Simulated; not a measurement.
# NaWO3 (Pm-3m): following an unstable mode, part 2 of 2

Wanted: the energy along a soft mode of NaWO3 (Pm-3m) and the structure at the end.

DFT PBEsol, scalar-relativistic, plane waves, PAW; PAW set soft_1.

So far, highest frequency on the path or at a solved wavevector (cm⁻¹): step 2 (response at finite wavevector) 894. Also lowest frequency on the path (cm⁻¹): step 2 -64.2.

The database entry behind the starting cell is an old determination (1949), so it need not match the best structure at ambient conditions.

**6. Relaxing from the distorted cell**

Starting from the lowest point found, all atoms and the cell are let go, so that strain and other modes of the same symmetry can join in.

Input file input.yaml:

```yaml
crystal:
  lattice:
    - [3.8754489688, 3.8754489688, 0.0]
    - [3.8754489688, 0.0, 3.8754489688]
    - [3.8754489688, 0.0, -3.8754489688]
  atoms:
    - { symbol: Na, position: [0.0, 0.0, 0.0] }
    - { symbol: Na, position: [0.0, 0.5, 0.5] }
    - { symbol: W, position: [0.5, 0.25, 0.75] }
    - { symbol: W, position: [0.5, 0.75, 0.25] }
    - { symbol: O, position: [0.4854033577, 0.0, 0.0] }
    - { symbol: O, position: [0.5145966423, 0.5, 0.5] }
    - { symbol: O, position: [0.4854033577, 0.0145966423, 0.5] }
    - { symbol: O, position: [0.5145966423, 0.4854033577, 0.0] }
    - { symbol: O, position: [0.0, 0.5145966423, 0.0] }
    - { symbol: O, position: [0.0, -0.0145966423, 0.5] }
kpoints:
  mp_grid: { grid: [12, 12, 12] }
hamiltonian:
  xc: pbesol
  pseudopotentials: { kind: paw, paw: { folder: soft_1 }, xc_functional: pbe }
scf:
  occupations: { method: methfessel_paxton, width: 0.2 }
output:
  forces: true
  stress: true
  eigenvalues: true
relax:
  adjacent_minimum: "off"
  f_tol: 0.002
  max_steps: 120
  cell: { stress_tol: 0.03 }
```

Command:

```
$ dft run input.yaml --threads 4 --pin off --max-ram 10240MiB --backend cpu --events-out ev --progress --plain --runs-dir out
```

Numbers of over 12 decimals in the logs are rounded to 6 here.

Log:

```text
[...]
Crystal: 10 atoms, lattice volume = 116.412 Å³
Basis set: ecut = 420 eV, 2229 PW (Γ), exchange–correlation on 80×80×80 points (8 copies of the dense FFT grid, shifted against one another)
Bands: 51, of which v1, the nominal top of the filled ones, is band 41 counted from 1 (40 counted from 0)
Symmetry: 12 space group operations
[...]
k-points: 189 of 1728
[...]
SCF iter   1: F=—  HF=-26841.113748 eV  |F-HF|=—  |Δ(HF+E_count)|=         —  Δρ=8.89e-2  dr2=8.30e0  ethr=3.10e-3  ⟨swp⟩=5.9  Hψ=34027  notcnv=0
[...]
SCF iter   9: F=-26838.473292 eV  HF=-26838.473292 eV  |F-HF|=4.03e-8  |Δ(HF+E_count)|=   5.04e-7  S|Δr|=    0.00e0  Δρ=6.69e-6  dr2=3.91e-8  ethr=1.22e-10  ⟨swp⟩=10.4  Hψ=44019  notcnv=0
SCF 1 converged in 9 iterations: F = -26838.473292 eV  dr2 = 3.91e-8
[...]
relax step   1: F+E_penalty+E_count = -26838.47329183 eV  Δ(F+E_penalty+E_count) = +0.000e0 eV  max|allowed force component| = 5.054e-5 eV/Å  Δτ_max = 0.0000 Å  P = -0.437 GPa  Ω = 116.412 Å³  (9 SCF iters, dr2 threshold 1.00e-7 eV, accepted)
Crystal: 10 atoms, lattice volume = 116.172 Å³
[...]
iter 1 solved again at ethr=1.61e-7 eV; its pass at ethr=3.10e-3 eV (dr2=1.32e-4 eV) is discarded
[...]
SCF iter   3: F=-26838.474186 eV  HF=-26838.474186 eV  |F-HF|=1.20e-7  |Δ(HF+E_count)|=   2.15e-5  S|Δr|=    0.00e0  Δρ=1.97e-5  dr2=3.30e-7  ethr=6.44e-10  ⟨swp⟩=5.0  Hψ=44256  notcnv=0
SCF 2 converged in 3 iterations: F = -26838.474186 eV  dr2 = 3.30e-7
[...]
relax step   2: F+E_penalty+E_count = -26838.47418568 eV  Δ(F+E_penalty+E_count) = -8.939e-4 eV  max|allowed force component| = 1.948e-3 eV/Å  Δτ_max = 0.0004 Å  P = +0.029 GPa  Ω = 116.172 Å³  energy of the carried Pulay correction = +5.786e-4 eV  (3 SCF iters, dr2 threshold 5.28e-7 eV, accepted)
Crystal: 10 atoms, lattice volume = 116.182 Å³
[...]
SCF iter   4: F=-26838.474170 eV  HF=-26838.474170 eV  |F-HF|=1.89e-10  |Δ(HF+E_count)|=   2.45e-9  S|Δr|=    0.00e0  Δρ=5.80e-7  dr2=2.43e-10  ethr=2.84e-12  ⟨swp⟩=4.0  Hψ=29352  notcnv=0
SCF 3 converged in 4 iterations: F = -26838.474170 eV  dr2 = 2.43e-10
relax step   3: F+E_penalty+E_count = -26838.47416986 eV  Δ(F+E_penalty+E_count) = +1.581e-5 eV  max|allowed force component| = 1.839e-3 eV/Å  Δτ_max = 0.0005 Å  P = +0.005 GPa  Ω = 116.182 Å³  energy of the carried Pulay correction = +5.539e-4 eV  (4 SCF iters, dr2 threshold 2.33e-9 eV, accepted)
[...]
relax step   4: F+E_penalty+E_count = -26838.47416903 eV  Δ(F+E_penalty+E_count) = +8.321e-7 eV  max|allowed force component| = 1.216e-3 eV/Å  Δτ_max = 0.0046 Å  P = -0.091 GPa  Ω = 116.205 Å³  energy of the carried Pulay correction = +4.993e-4 eV  (6 SCF iters, accepted)
[...]
relax step   5: F+E_penalty+E_count = -26838.47464960 eV  Δ(F+E_penalty+E_count) = -4.806e-4 eV  max|allowed force component| = 7.814e-4 eV/Å  Δτ_max = 0.0134 Å  P = +0.014 GPa  Ω = 116.068 Å³  energy of the carried Pulay correction = +8.302e-4 eV  (5 SCF iters, dr2 threshold 2.26e-8 eV, accepted)
[...]
relax step   6: F+E_penalty+E_count = -26838.47479629 eV  Δ(F+E_penalty+E_count) = -1.467e-4 eV  max|allowed force component| = 5.764e-4 eV/Å  Δτ_max = 0.0110 Å  P = -0.033 GPa  Ω = 116.014 Å³  energy of the carried Pulay correction = +9.608e-4 eV  (6 SCF iters, accepted)
[...]
relax step   7: F+E_penalty+E_count = -26838.47480045 eV  Δ(F+E_penalty+E_count) = -4.164e-6 eV  max|allowed force component| = 1.100e-4 eV/Å  Δτ_max = 0.0025 Å  P = +0.001 GPa  Ω = 116.016 Å³  energy of the carried Pulay correction = +9.579e-4 eV  (5 SCF iters, dr2 threshold 2.87e-9 eV, accepted)
[...]
SCF iter   5: F=-26838.473807 eV  HF=-26838.473807 eV  |F-HF|=7.28e-12  |Δ(HF+E_count)|=  3.64e-11  S|Δr|=    0.00e0  Δρ=6.67e-8  dr2=2.52e-12  ethr=1.00e-12  ⟨swp⟩=5.4  Hψ=33714  notcnv=0
SCF 8 converged in 5 iterations: F = -26838.473807 eV  dr2 = 2.52e-12
relax step   8: F+E_penalty+E_count = -26838.47380695 eV  Δ(F+E_penalty+E_count) = +9.935e-4 eV  max|allowed force component| = 1.079e-4 eV/Å  Δτ_max = 0.0000 Å  P = -0.014 GPa  Ω = 116.016 Å³  stress off target by 1.56e-2 GPa  SCF on the basis re-selected at this cell (its energy is not comparable with the rows above)  (5 SCF iters)
basis re-selected at this cell: Δ(F+E_penalty+E_count) = +9.935e-4 eV, ΔP = -0.015 GPa vs the last step (what re-selecting the basis moved, of the pressure what is left beyond the Pulay correction that the steps carried, after the strain that the cell walked since its last selection, with what the two solves' SCF thresholds leave and, on support functions, any second-order correction that the steps lacked; it is no m [...]
SCF converged after 5 iterations
[...]
Free energy (F): -26838.473807 eV
[...]
Internal energy: -26838.470692 eV  (E = F + TS)
E sigma→0 (E₀):  -26838.473028 eV
Entropy (-TS):   -0.003115 eV (-0.311 meV/atom)
Fermi energy:    11.051957 eV
[...]
--- Forces (eV/Å), atoms counted from 1 ---
  atom   1  Na     0.00000000    -0.00000000     0.00000000
  atom   2  Na    -0.00000000     0.00000000    -0.00000000
  atom   3  W     -0.00000000     0.00000000     0.00000000
  atom   4  W     -0.00000000     0.00000000     0.00000000
  atom   5  O      0.00010786     0.00010786    -0.00000000
  atom   6  O     -0.00010786    -0.00010786     0.00000000
  atom   7  O      0.00000000     0.00010786    -0.00010786
  atom   8  O     -0.00000000    -0.00010786     0.00010786
  atom   9  O     -0.00010786     0.00000000    -0.00010786
  atom  10  O      0.00010786    -0.00000000     0.00010786
  max |Σ_I F_I| component: 6.10e-19 eV/Å
--- Stress (GPa, compression-positive) ---
       -0.014243      -0.001312      -0.001312
       -0.001312      -0.014243       0.001312
       -0.001312       0.001312      -0.014243
  P = ⅓ Tr σ = -0.0142 GPa (-0.142 kbar)
--- Band table (eV; the first three rows and the last of 189) ---
  k-point 0: bands = [... 37 lower, 8.0503, 8.0917, 8.0917, 9.5425, 9.5425, 9.5632, 13.2852, 13.8678, ... 6 higher]
  k-point 1: bands = [... 37 lower, 8.0353, 8.0571, 8.0571, 9.6913, 9.7025, 9.7025, 13.3932, 13.8560, ... 6 higher]
  k-point 2: bands = [... 37 lower, 7.9545, 7.9545, 7.9831, 10.0067, 10.0949, 10.0949, 13.6973, 13.7029, ... 6 higher]
  k-point 188: bands = [... 37 lower, 6.7363, 7.5142, 7.5142, 11.3788, 11.3788, 12.5250, 12.5250, 12.9951, ... 6 higher]
--- Relaxed structure (7 steps of the walk, 7 accepted, 1 SCFs on fresh bases) ---
  F+E_penalty+E_count = -26838.47380695 eV   max|allowed force component| = 1.079e-4 eV/Å   (the final SCF, on the basis selected at the relaxed cell)
  cell:  # Å, volume = 116.0155 Å³
    - [3.869955, 3.869955, 4.336808689942018e-19]
    - [3.869955, 2.168404344971009e-19, 3.869955]
    - [3.872144, -0.00218807, -3.872144]
  atoms:
    - { symbol: Na, position: [0, 0, 0] }
    - { symbol: Na, position: [0, 0.5, 0.500000] }
    - { symbol: W, position: [0.5, 0.250000, 0.750000] }
    - { symbol: W, position: [0.5, 0.75, 0.250000] }
    - { symbol: O, position: [0.480416, 2.1968676093821795e-19, -2.194386201577412e-19] }
    - { symbol: O, position: [0.519584, 0.500000, 0.500000] }
    - { symbol: O, position: [0.480416, 0.019584, 0.5] }
    - { symbol: O, position: [0.519584, 0.480416, -2.7755575615628914e-17] }
    - { symbol: O, position: [-1.6263032587282567e-19, 0.519584, 0.0] }
    - { symbol: O, position: [1.8973538018496328e-19, -0.019584, 0.5] }
```

Elapsed: 65 s, on 4 threads of Intel Xeon 6975P-C (Granite Rapids), shared host; peak memory 1.1 GiB.

Step by step:

```csv
step,energy less that of the first step (eV),largest force component (eV/Å),pressure (GPa),volume (Å³)
1,0.0000,0.0001,-0.44,116.41
2,-0.0009,0.0019,0.03,116.17
3,-0.0009,0.0018,0.01,116.18
4,-0.0009,0.0012,-0.09,116.20
5,-0.0014,0.0008,0.01,116.07
6,-0.0015,0.0006,-0.03,116.01
7,-0.0015,0.0001,0.00,116.02
8*,-0.0005,0.0001,-0.01,116.02
```

Relaxation steps marked * repeat the geometry before them on a plane-wave basis chosen anew for their cell, so energy and pressure can jump there.

Forces are held to the 12 operations that the run works with; a distortion that breaks them can't arise in this run.

```csv
"conventional cell, symmetrised",before,after,change
a (Å),5.481,5.473,-0.1 %
b (Å),5.481,5.473,-0.1 %
c (Å),13.425,13.417,-0.1 %
volume (Å³/atom),11.64,11.60,-0.3 %
```

The atoms that moved most (Å, as changes of fractional coordinates times the final cell):

```csv
atom,dx,dy,dz,length
O6,0.019,0.019,0.000,0.027
O9,0.019,0.000,0.019,0.027
O10,-0.019,0.000,-0.019,0.027
O8,0.000,0.019,-0.019,0.027
O7,0.000,-0.019,0.019,0.027
O5,-0.019,-0.019,0.000,0.027
```

This step gave:

- pressure: -0.01424 GPa
- volume per atom: 11.60 Å³

The distorted start has space group R-3c; the relaxation ends in R-3c.

**7. The new phase in its own primitive cell**

The relaxed structure is symmetrised, reduced to its primitive cell and relaxed tightly, as its phonons need.

Input file input.yaml:

```yaml
crystal:
  lattice:
    - [2.7364717522, 1.5799027027, 4.4724295059]
    - [-2.7364717522, 1.5799027027, 4.4724295059]
    - [0.0, -3.1598054055, 4.4724295059]
  atoms:
    - { symbol: Na, position: [0.75, 0.75, 0.75] }
    - { symbol: Na, position: [0.25, 0.25, 0.25] }
    - { symbol: W, position: [0.5, 0.5, 0.5] }
    - { symbol: W, position: [0.0, 0.0, 0.0] }
    - { symbol: O, position: [0.2304162341, 0.75, 0.2695837659] }
    - { symbol: O, position: [0.7695837659, 0.25, 0.7304162341] }
    - { symbol: O, position: [0.25, 0.7304162341, 0.7695837659] }
    - { symbol: O, position: [0.75, 0.2695837659, 0.2304162341] }
    - { symbol: O, position: [0.2695837659, 0.2304162341, 0.75] }
    - { symbol: O, position: [0.7304162341, 0.7695837659, 0.25] }
kpoints:
  mp_grid: { grid: [9, 9, 9] }
hamiltonian:
  xc: pbesol
  pseudopotentials: { kind: paw, paw: { folder: soft_1 }, xc_functional: pbe }
scf:
  occupations: { method: methfessel_paxton, width: 0.2 }
output:
  forces: true
  stress: true
  eigenvalues: true
relax:
  adjacent_minimum: "off"
  f_tol: 0.001
  max_steps: 60
  cell: { stress_tol: 0.01 }
```

Log:

```text
[...]
Crystal: 10 atoms, lattice volume = 116.016 Å³
Basis set: ecut = 420 eV, 2229 PW (Γ), exchange–correlation on 80×80×80 points (8 copies of the dense FFT grid, shifted against one another)
Bands: 51, of which v1, the nominal top of the filled ones, is band 41 counted from 1 (40 counted from 0)
Symmetry: 12 space group operations
[...]
k-points: 85 of 729
[...]
- { symbol: Na, position: [0.25, 0.25, 0.25] }
    - { symbol: W, position: [0.5, 0.5, 0.5] }
    - { symbol: W, position: [0, 0, 0] }
    - { symbol: O, position: [0.230402, 0.75, 0.269598] }
    - { symbol: O, position: [0.769598, 0.250000, 0.730402] }
    - { symbol: O, position: [0.25, 0.730402, 0.769598] }
    - { symbol: O, position: [0.75, 0.269598, 0.230402] }
    - { symbol: O, position: [0.269598, 0.230402, 0.75] }
    - { symbol: O, position: [0.730402, 0.769598, 0.250000] }
[key lines of the parts left out:]
SCF converged after 5 iterations
Free energy (F): -26838.462892 eV
Fermi energy:    11.070155 eV
P = ⅓ Tr σ = -0.0018 GPa (-0.018 kbar)
```

Elapsed: 13 s, on 4 threads; peak memory 0.75 GiB; 48 s of CPU time.

Little changed from the start: no atom moved by 0.005 Å and no cell edge by 0.1 %.

This step gave:

```yaml
pressure: -0.001786 GPa
```

The largest force component left is 0.41 meV/Å and the pressure is -0.002 GPa, within the tolerances set. The cell now holds 11.60 Å³/atom.

**8. Modes of the new phase, k-mesh 9×9×9**

A relaxed structure may still be a saddle point, so its zone-centre modes are computed. No field response is asked, since the mesh shows no gap.

input.yaml, the sections that differ from step 7:

```yaml
crystal:
  lattice:
    - [2.7365524605, 1.5799492997, 4.4727398162]
    - [-2.7365524605, 1.5799492997, 4.4727398162]
    - [0.0, -3.1598985995, 4.4727398162]
  atoms:
    - { symbol: Na, position: [0.75, 0.75, 0.75] }
    - { symbol: Na, position: [0.25, 0.25, 0.25] }
    - { symbol: W, position: [0.5, 0.5, 0.5] }
    - { symbol: W, position: [0.0, 0.0, 0.0] }
    - { symbol: O, position: [0.2304015466, 0.75, 0.2695984534] }
    - { symbol: O, position: [0.7695984534, 0.25, 0.7304015466] }
    - { symbol: O, position: [0.25, 0.7304015466, 0.7695984534] }
    - { symbol: O, position: [0.75, 0.2695984534, 0.2304015466] }
    - { symbol: O, position: [0.2695984534, 0.2304015466, 0.75] }
    - { symbol: O, position: [0.7304015466, 0.7695984534, 0.25] }
output:
  eigenvalues: true
phonons:
  method: dfpt
# kpoints, hamiltonian, scf: as in step 7
# relax: removed
```

Log:

```text
[...]
Crystal: 10 atoms, lattice volume = 116.030 Å³
Basis set: ecut = 420 eV, 2229 PW (Γ), exchange–correlation on 80×80×80 points (8 copies of the dense FFT grid, shifted against one another)
Bands: 51, of which v1, the nominal top of the filled ones, is band 41 counted from 1 (40 counted from 0)
Symmetry: 12 space group operations
k-points: 365 of 729 (irreducible under 1 space group operation, time reversal used)
[...]
SCF iter   1: F=—  HF=-26841.113389 eV  |F-HF|=—  |Δ(HF+E_count)|=         —  Δρ=8.92e-2  dr2=8.33e0  ethr=3.10e-3  ⟨swp⟩=5.9  Hψ=65470  notcnv=0
[...]
SCF iter  12: F=-26838.462892 eV  HF=-26838.462892 eV  |F-HF|=3.64e-12  |Δ(HF+E_count)|=  1.42e-10  S|Δr|=    0.00e0  Δρ=7.87e-8  dr2=4.21e-12  ethr=1.00e-12  ⟨swp⟩=13.1  Hψ=94946  notcnv=0
SCF 1 converged in 12 iterations: F = -26838.462892 eV  dr2 = 4.21e-12
[...]
DFPT response loops at Γ: preconditioner auto → Kerker (q_TF=auto, 2.575 Å⁻¹) (partly filled bands, converged f_vac=0.038); β = 1.00, the filter's whole step (`scf.mixing.beta` (0.50) is not read by the response loops under this deck's `scf.mixing.preconditioner`; to damp them name `kerker` or `kerker_dos`, under which they read `scf.mixing.beta`, and type it under 1.00, their step now; both keys bind the ground state too); Broyden in place of MSR1
SCF converged after 12 iterations
[...]
Free energy (F): -26838.462892 eV
[...]
Internal energy: -26838.447856 eV  (E = F + TS)
E sigma→0 (E₀):  -26838.459133 eV
Entropy (-TS):   -0.015036 eV (-1.504 meV/atom)
Fermi energy:    11.070156 eV
Step filling:    the computed levels leave a gap of 0.0000 eV = 0.0 smearing widths at the electron count; against every level under it full and every level over it empty, smearing changes F+E_penalty+E_count by -6.439 meV and its σ→0 estimate by -2.680 meV
[...]
--- Band table (eV; the first three rows and the last of 365) ---
  k-point 0: bands = [... 37 lower, 8.0488, 8.0903, 8.0903, 9.5401, 9.5401, 9.5607, 13.2830, 13.8643, ... 6 higher]
  k-point 1: bands = [... 37 lower, 8.0022, 8.0315, 8.0539, 9.7659, 9.8060, 9.8228, 13.4719, 13.7967, ... 6 higher]
  k-point 2: bands = [... 37 lower, 7.8415, 7.8584, 7.9493, 10.2646, 10.4043, 10.4183, 13.4348, 13.5666, ... 6 higher]
  k-point 364: bands = [... 37 lower, 7.1622, 7.4941, 7.5062, 11.7130, 11.7150, 11.9376, 12.3804, 12.4074, ... 6 higher]
--- Phonons (Γ-DFPT): 6 representative perturbations + reference, on 365 of 729 k-points (Σ response iterations 23) ---
  k mesh reduced under 1 symmetry operation, with k and −k counted as one. Each operation leaves every solved perturbation unchanged. A smaller set is not used because it would not reduce the number of displacements times k-points to solve
  ASR residual: 1.015e-4 → 0.000e0 eV/Å²; symmetrization residual: 1.733e-5 eV/Å²
[...]
non-analytic LO–TO correction: not included (Born effective charges unavailable; polar crystals: no LO–TO splitting at Γ)
```

Wall time 4.8 min (4 threads); peak memory 5.8 GiB; 17 min of CPU time.

This step gave:

| Item | Value |
| --- | --- |
| sum-rule residual before enforcement | 1.02e-4 eV/Å² |
| point group | -3m |
| highest optical mode at the zone centre (no LO-TO term) | 889.2 cm⁻¹ |
| lowest optical zone-centre mode | 24.92 cm⁻¹ |

Patterns of degenerate modes are one choice out of their space. The modes at Γ (shares of kinetic energy by element, %):

```csv
mode,frequency (cm⁻¹),symmetry,Na %,W %,O %
1,0.0,acoustic,9,72,19
2,0.0,acoustic,9,72,19
3,0.0,acoustic,9,72,19
4,24.9,Eg,0,0,100
5,24.9,Eg,0,0,100
6,66.6,A1g,0,0,100
7,112.1,A2u,91,6,4
8,121.2,Eu,91,6,3
9,121.2,Eu,91,6,3
10,126.2,A2g,100,0,0
11,133.9,Eg,99,0,1
12,133.9,Eg,99,0,1
13,267.6,Eu,0,100,0
14,267.6,Eu,0,100,0
15,268.0,A1u,0,99,1
16,331.1,Eu,0,0,100
17,331.1,Eu,0,0,100
18,334.0,A1u,0,1,99
19,365.1,A2u,0,20,79
20,365.7,Eu,0,20,79
21,365.7,Eu,0,20,79
22,441.0,A2g,0,0,100
23,442.9,Eg,0,0,100
24,442.9,Eg,0,0,100
25,670.6,A2u,0,2,98
26,672.5,Eu,0,2,98
27,672.5,Eu,0,2,98
28,760.2,Eg,0,0,100
29,760.2,Eg,0,0,100
30,889.2,A2g,0,0,100
```

Displacements in mode 4 (24.9 cm⁻¹), the largest set to 1:
```
Na1 -0.06  0.03  0.00
Na2  0.06 -0.03  0.00
W3   0.00  0.00  0.00
W4   0.00  0.00  0.00
O5  -0.65  0.29  1.00
O6   0.65 -0.29 -1.00
O7   0.65 -0.28  0.59
O8  -0.65  0.28 -0.59
O9  -0.64  0.29 -0.41
O10  0.64 -0.29  0.41
```

Displacements in mode 25 (670.6 cm⁻¹), the largest set to 1:
```
Na1  0.00  0.00 -0.01
Na2  0.00  0.00 -0.01
W3   0.00  0.00 -0.07
W4   0.00  0.00 -0.07
O5   0.87 -0.50  0.29
O6   0.87 -0.50  0.29
O7  -0.87 -0.50  0.29
O8  -0.87 -0.50  0.29
O9   0.00  1.00  0.29
O10  0.00  1.00  0.29
```

Before it was imposed, the acoustic sum rule was missed by 1.0e-4 eV/Å². Small misses are needed for a sound result but don't prove that mesh and cutoff are converged. The lowest optical mode is real, 24.9 cm⁻¹.

**9. Outcome**

| Item | Value |
| --- | --- |
| unstable mode of the parent | q = (0, 0, 0), 36i cm⁻¹ |
| depth at the lowest point sampled | 0.073 meV/atom |
| largest atomic shift at that point | 0.08 Å |
| space group reached (within 0.01 Å) | R-3c |
| energy gained over the parent (first relaxation, on the mesh of the frozen mode) | 0.125 meV/atom |
| volume per atom, phase reached | 11.6 Å³ |
| lowest optical zone-centre mode, phase reached | 24.9 cm⁻¹ |
| highest optical mode at the zone centre (no LO-TO term), phase reached | 889 cm⁻¹ |

**Reading.** Along this mode the structure falls into R-3c, 0.125 meV/atom below the parent. At the parent's cell the well is 0.073 meV/atom deep on the steps tried, with its lowest point at a shift of 0.08 Å. Relaxing atoms and cell changes the gain by +0.05 meV/atom against the lowest step (energies at zero smearing). The new phase has no imaginary mode at the zone centre of its cell; other wavevectors were not checked. How so shallow a well moves with the k mesh was not tested. Each path keeps the symmetry of its pattern, so a lower phase may lie along a pattern not tried. The runs keep the cell of 10 atoms of a magnetic order that was tried, a multiple of the chemical cell, so that Γ here also holds zone-boundary modes of the chemical cell. Magnetic starts were tried first and their moments did not last, so the runs shown are non-magnetic; if the real compound is magnetic, its cell and modes can differ much. With no gap, or one that is small against the smearing, the frequencies hang on the k mesh and the smearing, most of all near Kohn anomalies. Spin-orbit coupling is left out, which can matter for the heavy elements here. The PAW files were made for PBE and serve the other functionals too. A phonon run warned that its eigensolver left some bands unconverged in a pass.

[Logs are printed without paths, hosts, clocks, repeated set-up lines and the standing remarks that a program may print on its own settings, such as how far it seeks lower states.]

[Hosts, paths, dates, database ids (printed as entryN), source tags and the programs' standing remarks are cut or masked in the printed files.]
